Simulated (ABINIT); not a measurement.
# Te2W (P6_3/mmc): a self-consistent loop beyond G0W0, cycle by cycle

Aim: iterate the self-energy on Te2W (P6_3/mmc) and follow the gap from cycle to cycle.

Main program and level: ABINIT 10.8.3; PBEsol and many-body steps on it, plane waves.

**1. Set-up**

It takes space group P6_3/mmc (No. 194, hexagonal). Conventional cell: a = 3.562 Å, b = 3.562 Å, c = 14.847 Å, α = 90.00°, β = 90.00°, γ = 120.00°. Nearest to Te lie 3 W at 2.73 Å. Nearest to W lie 6 Te at 2.73 Å. Farther neighbours and most contacts between anions are not listed.

The cell and positions are those that the Materials Project relaxed with its own functionals (PBE, PBE+U or r2SCAN), kept fixed. Spin-orbit coupling is left out unless a step names it.

**2. Empty states on the mesh, 3×3×1 mesh, 203 bands**

This step: ABINIT 10.8.3; DFT, PBEsol, plane waves, norm-conserving pseudopotentials.

The sums over transitions need many empty states on a uniform mesh; this step solves for them.

File run.abi:

```
acell 3*1.0 Angstrom
rprim 
  3.561546647824 -0.000000000006 0.000000000000
  -1.780773323907 3.084389873782 0.000000000000
  0.000000000000 0.000000000000 14.847225700000
ntypat 2
znucl 52 74
natom 6
typat 1 1 1 1 2 2
xred 
  0.333333333333 0.666666666667 0.870815100000
  0.666666666667 0.333333333333 0.129184900000
  0.666666666667 0.333333333333 0.370815100000
  0.333333333333 0.666666666667 0.629184900000
  0.333333333333 0.666666666667 0.250000000000
  0.666666666667 0.333333333333 0.750000000000
pp_dirpath "pseudos"
pseudos "Te.upf, W.upf"
ecut 58
ngkpt 3 3 1
nshiftk 1
shiftk 0 0 0
kptopt 1
chksymbreak 0
iscf -2
irdden 1
istwfk *1
nband 203
nbdbuf 18
tolwfr 1e-09
nstep 60
prtvol 0
indata_prefix "in"
outdata_prefix "out"
tmpdata_prefix "tmp"
```

Command:

```console
> OMP_NUM_THREADS=1 mpirun -n 3 abinit run.abi > log
```

Numbers of over 12 decimals in the logs are rounded to 6 here.

Output:

```text
.Version 10.8.3 of ABINIT. v10.8.2 released Aug 2026.

 Symmetries : space group P6_3/m m c (#194); Bravais hP (primitive hexag.)
[... echo of the input left out ...]
== DATASET  1 ==================================================================
-   mpi_nproc: 3, omp_nthreads: 1 (-1 if OMP is not activated)

--- !DatasetInfo
iteration_state: {dtset: 1, }
dimensions: {natom: 6, nkpt: 3, mband: 203, nsppol: 1, nspinor: 1, nspden: 1, mpw: 23257, }
cutoff_energies: {ecut:  58.0, pawecutdg:  -1.0, }
[...]
1.84501    1.84501    1.84526    1.85267    1.86967    1.86967    1.87031    1.89106
   1.89469    1.89469    1.90406    1.93441    1.93441    1.94919    1.94923    1.95338
   1.96282    1.96470    1.97590
 prteigrs : prtvol=0 or 1, do not print more k-points.

== END DATASET(S) ==============================================================
================================================================================

 -outvars: echo values of variables after computation  --------
            nband         203
             nkpt           3
          spgroup         194
 [... the other variables as echoed above ...]

 Calculation completed.
```

It took 5.5 min on 3 MPI ranks of Intel Xeon Platinum 8488C (Sapphire Rapids), shared host; peak memory 0.65 GiB.

Numbers from this step:

| Property | Result |
| --- | --- |
| gap | 0.9402 eV |
| k of the valence top | 0.3333, 0.3333, 0 |
| k of the conduction bottom | 0.3333, 0.3333, 0 |
| least direct gap | 0.9402 eV |
| k points computed | 3 |
| lowest point of the top converged band, above the valence top | 39.61 eV |

On this mesh the gap is 0.940 eV.

The density comes from a self-consistent run that is not shown.

**3. Screening, 3×3×1 mesh, 185 bands, screening to 108.8 eV**

The RPA dielectric matrix is built and inverted for each q.

This step: RPA screening on PBEsol, plane waves, norm-conserving pseudopotentials.

run.abi: that of step 2 with these lines changed.

```diff
@@ -24,10 +24,11 @@
 chksymbreak 0
-iscf -2
-irdden 1
 istwfk *1
-nband 203
-nbdbuf 18
-tolwfr 1e-09
-nstep 60
-prtvol 0
+occopt 1
+irdwfk 1
+optdriver 3
+nband 185
+ecuteps 4
+inclvkb 2
+awtr 1
+symchi 1
 indata_prefix "in"
```

Command:

```console
> OMP_NUM_THREADS=1 mpirun -n 4 abinit run.abi > log
```

Output:

```text
.Version 10.8.3 of ABINIT. v10.8.2 released Aug 2026.

 Symmetries : space group P6_3/m m c (#194); Bravais hP (primitive hexag.)
[... echo of the input left out ...]
== DATASET  1 ==================================================================
-   mpi_nproc: 4, omp_nthreads: 1 (-1 if OMP is not activated)

--- !DatasetInfo
iteration_state: {dtset: 1, }
dimensions: {natom: 6, nkpt: 3, mband: 185, nsppol: 1, nspinor: 1, nspden: 1, mpw: 23257, }
cutoff_energies: {ecut:  58.0, pawecutdg:  -1.0, }
electrons: {nelect:   1.24000000E+02, charge:   0.00000000E+00, occopt:   1.00000000E+00, tsmear:   1.00000000E-02, }

 SCREENING: Calculation of the susceptibility and dielectric matrices

 Based on a program developped by R.W. Godby, V. Olevano, G. Onida, and L. Reining.
 Incorporated in ABINIT by V. Olevano, G.-M. Rignanese, and M. Torrent.
.Using double precision arithmetic ; gwpc =  8

[... cell and pseudopotentials left out ...]
--------------------------------------------------------------------------------

 ==== K-mesh for the wavefunctions ====
 Number of points in the irreducible wedge :     3
[... list of points left out ...]
 Together with 24 symmetry operations and time-reversal symmetry
 yields     9 points in the full Brillouin Zone.

 ==== Q-mesh for the screening function ====
 Number of points in the irreducible wedge :     3
[... list of points left out ...]
 Together with 24 symmetry operations and time-reversal symmetry
 yields     9 points in the full Brillouin Zone.

 setmesh: FFT mesh size selected  =    32x   32x  128
          total number of points  =       131072

 vcoul_init : cutoff-mode = AUXILIARY_FUNCTION
 q-points for optical limit:   1
     1)      0.000010    0.000020    0.000030

- screening: taking advantage of time-reversal symmetry
- Maximum band index for partially occupied states nbvw = 62
- Remaining bands to be divided among processors   nbcw = 123
- Number of bands treated by each node ~30

 Number of electrons calculated from density =  124.0000; Expected =  124.0000
 average of density, n =  0.112661
 r_s =    1.2844
 omega_plasma =   32.3774 [eV]

 calculating chi0 at frequencies [eV] :
  1    0.000000E+00    0.000000E+00
  2    0.000000E+00    3.237737E+01

--------------------------------------------------------------------------------
  q-point number  1        q = ( 0.000000, 0.000000, 0.000000) [r.l.u.]
--------------------------------------------------------------------------------
[... chi0 elements left out ...]
 For q-point:  0.000010 0.000020 0.000030
  dielectric constant =  27.5940
  dielectric constant without local fields =  32.0276

  Average fulfillment of the sum rule on Im[epsilon] for q-point    1 :     51.12  [%]
[... wings left out ...]
  q-point number  2        q = ( 0.333333, 0.000000, 0.000000) [r.l.u.]
--------------------------------------------------------------------------------
[... chi0 elements left out ...]
  Average fulfillment of the sum rule on Im[epsilon] for q-point    2 :     47.27  [%]

 [... 1 further q-points ...]
```

It took 4 min on 4 MPI ranks; peak memory 4.2 GiB; 16 min of CPU time.

This step gave:

```
ε∞ with local fields, on this mesh, along the program's q direction : 27.59
the same without local fields                                       : 32.03
plasma frequency                                                    : 32.38 eV
plane waves in the screening matrix                                 : 379
```

Local fields lower ε∞ by 14 %. On a Γ-centred mesh this coarse the value itself is usually too large, while a short band sum pulls it down.

**4. G0W0**

The self-energy is evaluated for the states that the input lists, and the levels follow from it, in one-shot runs by the linearised quasiparticle equation.

This step: G0W0 on PBEsol, plane waves, norm-conserving pseudopotentials.

run.abi: that of step 3 with these lines changed.

```diff
@@ -27,8 +27,17 @@
 irdwfk 1
-optdriver 3
+optdriver 4
 nband 185
+gwcalctyp 0
+ecutsigx 58
+symsigma 1
+nkptgw 2
+kptgw 
+  0.3333333333 0.3333333333 0.0000000000
+  0.0000000000 0.0000000000 0.0000000000
+bdgw 
+  61 64
+  61 64
 ecuteps 4
-inclvkb 2
-awtr 1
-symchi 1
+irdscr 1
+ppmodel 1
 indata_prefix "in"
```

Output:

```text
.Version 10.8.3 of ABINIT. v10.8.2 released Aug 2026.

 Symmetries : space group P6_3/m m c (#194); Bravais hP (primitive hexag.)
[... echo of the input left out ...]
== DATASET  1 ==================================================================
-   mpi_nproc: 4, omp_nthreads: 1 (-1 if OMP is not activated)

--- !DatasetInfo
iteration_state: {dtset: 1, }
dimensions: {natom: 6, nkpt: 3, mband: 185, nsppol: 1, nspinor: 1, nspden: 1, mpw: 23257, }
cutoff_energies: {ecut:  58.0, pawecutdg:  -1.0, }
electrons: {nelect:   1.24000000E+02, charge:   0.00000000E+00, occopt:   1.00000000E+00, tsmear:   1.00000000E-02, }

 SIGMA: Calculation of the GW corrections

 Based on a program developped by R.W. Godby, V. Olevano, G. Onida, and L. Reining.
 Incorporated in ABINIT by V. Olevano, G.-M. Rignanese, and M. Torrent.
.Using double precision arithmetic ; gwpc =  8

[... cell and pseudopotentials left out ...]
--------------------------------------------------------------------------------

 ==== K-mesh for the wavefunctions ====
 Number of points in the irreducible wedge :     3
[... list of points left out ...]
 Together with 24 symmetry operations and time-reversal symmetry
 yields     9 points in the full Brillouin Zone.

 ==== Q-mesh for screening function ====
 Number of points in the irreducible wedge :     3
[... list of points left out ...]
 Together with 24 symmetry operations and time-reversal symmetry
 yields     9 points in the full Brillouin Zone.

 vcoul_init : cutoff-mode = AUXILIARY_FUNCTION
 q-points for optical limit:   1
     1)      0.000010    0.000020    0.000030
 setmesh: FFT mesh size selected  =    40x   40x  200
          total number of points  =       320000

 Number of electrons calculated from density =  124.0000; Expected =  124.0000
 average of density, n =  0.112661
 r_s =    1.2844
 omega_plasma =   32.3774 [eV]

 === KS Band Gaps ===
  >>>> For spin  1
   Minimum direct gap =   0.9403 [eV], located at k-point      :   0.3333  0.3333  0.0000
   Fundamental gap    =   0.9403 [eV], Top of valence bands at :   0.3333  0.3333  0.0000
                                       Bottom of conduction at :   0.3333  0.3333  0.0000
 SIGMA fundamental parameters:
 PLASMON POLE MODEL  1
 number of plane-waves for SigmaX                23257
 number of plane-waves for SigmaC and W            379
 number of plane-waves for wavefunctions         23257
 number of bands                                   185
 number of independent spin polarizations            1
 number of spinorial components                      1
 number of k-points in IBZ                           3
 number of q-points in IBZ                           3
 number of symmetry operations                      24
 number of k-points in BZ                            9
 number of q-points in BZ                            9
 number of frequencies for dSigma/dE                 9
 frequency step for dSigma/dE [eV]                0.25
 number of omega for Sigma on real axis              0
 max omega for Sigma on real axis  [eV]           0.00
 zcut for avoiding poles [eV]                     0.10

 EPSILON^-1 parameters (SCR file):
 dimension of the eps^-1 matrix on file            379
 dimension of the eps^-1 matrix used               379
 number of plane-waves for wavefunctions         23257
 number of bands                                   185
 number of q-points in IBZ                           3
 number of frequencies                               2
 number of real frequencies                          1
 number of imag frequencies                          1

 matrix elements of self-energy operator (all in [eV])

 Perturbative Calculation

--- !SelfEnergy_ee
iteration_state: {dtset: 1, }
kpoint     : [   0.333,    0.333,    0.000, ]
spin       : 1
KS_gap     :    0.940
QP_gap     :    1.439
Delta_QP_KS:    0.498
data: !SigmaeeData |
     Band     E0 <VxcDFT>   SigX SigC(E0)      Z dSigC/dE  Sig(E)    E-E0       E
       61   8.949 -14.529 -15.380   1.286   0.781  -0.280 -14.189   0.340   9.290
       62   9.105 -15.066 -15.835   1.283   0.780  -0.282 -14.665   0.401   9.506
       63  10.045 -15.600 -10.654  -3.787   0.776  -0.289 -14.701   0.899  10.944
       64  10.045 -15.600 -10.654  -3.787   0.776  -0.289 -14.701   0.899  10.944

--- !SelfEnergy_ee
iteration_state: {dtset: 1, }
kpoint     : [   0.000,    0.000,    0.000, ]
spin       : 1
KS_gap     :    3.037
QP_gap     :    3.366
Delta_QP_KS:    0.329
data: !SigmaeeData |
     Band     E0 <VxcDFT>   SigX SigC(E0)      Z dSigC/dE  Sig(E)    E-E0       E
       61   8.256 -13.941 -14.741   1.144   0.783  -0.277 -13.672   0.269   8.525
       62   9.026 -15.250 -15.613   0.919   0.782  -0.278 -14.815   0.435   9.461
       63  12.063 -14.799 -10.361  -3.477   0.795  -0.258 -14.035   0.764  12.827
       64  12.063 -14.799 -10.361  -3.477   0.795  -0.258 -14.035   0.764  12.827

== END DATASET(S) ==============================================================
================================================================================

 -outvars: echo values of variables after computation  --------
           etotal      0.0000000000E+00
            nband         185
             nkpt           3
          spgroup         194
 [... the other variables as echoed above ...]

 Calculation completed.
```

It took 22 s on 4 MPI ranks; peak memory 2.4 GiB.

This step gave:

- G0W0 gap on the points computed: 1.438 eV
- starting gap on the mesh: 0.9402 eV
- k of the valence top: 0.3333, 0.3333, 0
- k of the conduction bottom: 0.3333, 0.3333, 0
- Z at the valence top: 0.78
- Z at the conduction bottom: 0.776
- least direct G0W0 gap on the computed points: 1.438 eV

The gap on the mesh goes from 0.94 eV to 1.44 eV, a correction of +0.50 eV.

**5. QSGW, cycle 1**

This step: QSGW on PBEsol, plane waves, norm-conserving pseudopotentials.

run.abi: that of step 4 with these lines changed.

```diff
@@ -29,12 +29,14 @@
 nband 185
-gwcalctyp 0
+gwcalctyp 28
 ecutsigx 58
-symsigma 1
-nkptgw 2
+symsigma 0
+nkptgw 3
 kptgw 
+  0.0000000000 0.0000000000 0.0000000000
+  0.3333333333 0.0000000000 0.0000000000
   0.3333333333 0.3333333333 0.0000000000
-  0.0000000000 0.0000000000 0.0000000000
 bdgw 
-  61 64
-  61 64
+  49 68
+  49 68
+  49 68
 ecuteps 4
@@ -42,2 +44,3 @@
 ppmodel 1
+rhoqpmix 0.3
 indata_prefix "in"
```

Output:

```text
.Version 10.8.3 of ABINIT. v10.8.2 released Aug 2026.

 Symmetries : space group P6_3/m m c (#194); Bravais hP (primitive hexag.)
[... echo of the input left out ...]
== DATASET  1 ==================================================================
-   mpi_nproc: 4, omp_nthreads: 1 (-1 if OMP is not activated)

--- !DatasetInfo
iteration_state: {dtset: 1, }
dimensions: {natom: 6, nkpt: 3, mband: 185, nsppol: 1, nspinor: 1, nspden: 1, mpw: 23257, }
cutoff_energies: {ecut:  58.0, pawecutdg:  -1.0, }
electrons: {nelect:   1.24000000E+02, charge:   0.00000000E+00, occopt:   1.00000000E+00, tsmear:   1.00000000E-02, }

 SIGMA: Calculation of the GW corrections

 Based on a program developped by R.W. Godby, V. Olevano, G. Onida, and L. Reining.
 Incorporated in ABINIT by V. Olevano, G.-M. Rignanese, and M. Torrent.
.Using double precision arithmetic ; gwpc =  8

[... cell and pseudopotentials left out ...]
--------------------------------------------------------------------------------

 ==== K-mesh for the wavefunctions ====
 Number of points in the irreducible wedge :     3
[... list of points left out ...]
 Together with 24 symmetry operations and time-reversal symmetry
 yields     9 points in the full Brillouin Zone.

 ==== Q-mesh for screening function ====
 Number of points in the irreducible wedge :     3
[... list of points left out ...]
 Together with 24 symmetry operations and time-reversal symmetry
 yields     9 points in the full Brillouin Zone.

 vcoul_init : cutoff-mode = AUXILIARY_FUNCTION
 q-points for optical limit:   1
     1)      0.000010    0.000020    0.000030
 setmesh: FFT mesh size selected  =    40x   40x  200
          total number of points  =       320000

 Number of electrons calculated from density =  124.0000; Expected =  124.0000
[...]
--- !SelfEnergy_ee
iteration_state: {dtset: 1, }
kpoint     : [   0.333,    0.000,    0.000, ]
spin       : 1
KS_gap     :    2.310
QP_gap     :    3.015
Delta_QP_KS:    0.705
data: !SigmaeeData |
     Band     E_DFT   <VxcDFT>   E(N-1)  <Hhartree>   SigX  SigC[E(N-1)]    Z     dSigC/dE  Sig[E(N)]  DeltaE  E(N)_pert E(N)_diago
[...]
--- !SelfEnergy_ee
iteration_state: {dtset: 1, }
kpoint     : [   0.333,    0.333,    0.000, ]
spin       : 1
KS_gap     :    0.940
QP_gap     :    1.585
Delta_QP_KS:    0.645
data: !SigmaeeData |
     Band     E_DFT   <VxcDFT>   E(N-1)  <Hhartree>   SigX  SigC[E(N-1)]    Z     dSigC/dE  Sig[E(N)]  DeltaE  E(N)_pert E(N)_diago
[...]
67    11.759   -15.397    11.759    27.156   -10.533    -3.790     1.000     0.000   -14.323     1.074    12.833    12.856
       68    11.759   -15.397    11.759    27.156   -10.533    -3.790     1.000     0.000   -14.323     1.074    12.833    12.857

 New Fermi energy :        3.826774E-01 Ha ,    1.041318E+01 eV

 === QP Band Gaps ===
  >>>> For spin  1
   Minimum direct gap =   1.5843 [eV], located at k-point      :   0.3333  0.3333  0.0000
   Fundamental gap    =   1.5843 [eV], Top of valence bands at :   0.3333  0.3333  0.0000
                                       Bottom of conduction at :   0.3333  0.3333  0.0000

 writing QP data on file : out_QPS

 Convergence of QP corrections
 >>>>> For spin  1 <<<<<
.  kptgw no:  1; Maximum DeltaE = (   0.000   0.000) for band index: 18
.  kptgw no:  2; Maximum DeltaE = (   0.000   0.000) for band index: 18
.  kptgw no:  3; Maximum DeltaE = (   0.495   0.000) for band index: 16

== END DATASET(S) ==============================================================
================================================================================

 -outvars: echo values of variables after computation  --------
           etotal      0.0000000000E+00
            nband         185
             nkpt           3
          spgroup         194
 [... the other variables as echoed above ...]

 Calculation completed.
```

It took 2.9 min on 4 MPI ranks; peak memory 3.9 GiB.

Numbers from this step:

```yaml
quasiparticle_gap_on_the_points_computed: 1.584 eV
gap_of_the_density_functional_on_the_mesh: 0.9402 eV
k_of_the_valence_top: 0.3333, 0.3333, 0
k_of_the_conduction_bottom: 0.3333, 0.3333, 0
z_at_the_valence_top: 1
z_at_the_conduction_bottom: 1
least_direct_quasiparticle_gap_on_the_computed_points: 1.584 eV
```

Against G0W0 in ABINIT (3×3×1 mesh, 185 bands, screening to 108.8 eV, Godby-Needs plasmon pole), the gap moves by +0.146 eV.

[end of part 1 of 3]

[Paths, hosts, dates, memory and timing lines, banners, echoed tables and standing remarks are left out of the program output.]

[Logs are printed without paths, hosts, clocks, repeated set-up lines and the standing remarks that a program may print on its own settings, such as how far it seeks lower states.]

[Runs of the session that timed out or met a known fault of the program may be left out.]

[Hosts, paths, dates, database ids (printed as entryN), source tags and the programs' standing remarks are cut or masked in the printed files.]

[G0W0 gaps are taken among the corrected bands and points alone; a level outside them can change the order at an edge.]

[Where the unnamed code stands beside ABINIT at settings called matched, ABINIT's density can come from a denser mesh and the files from another edition; pairs whose starting gaps differed by over 0.03 eV were left out, so agreement reads better than it is.]
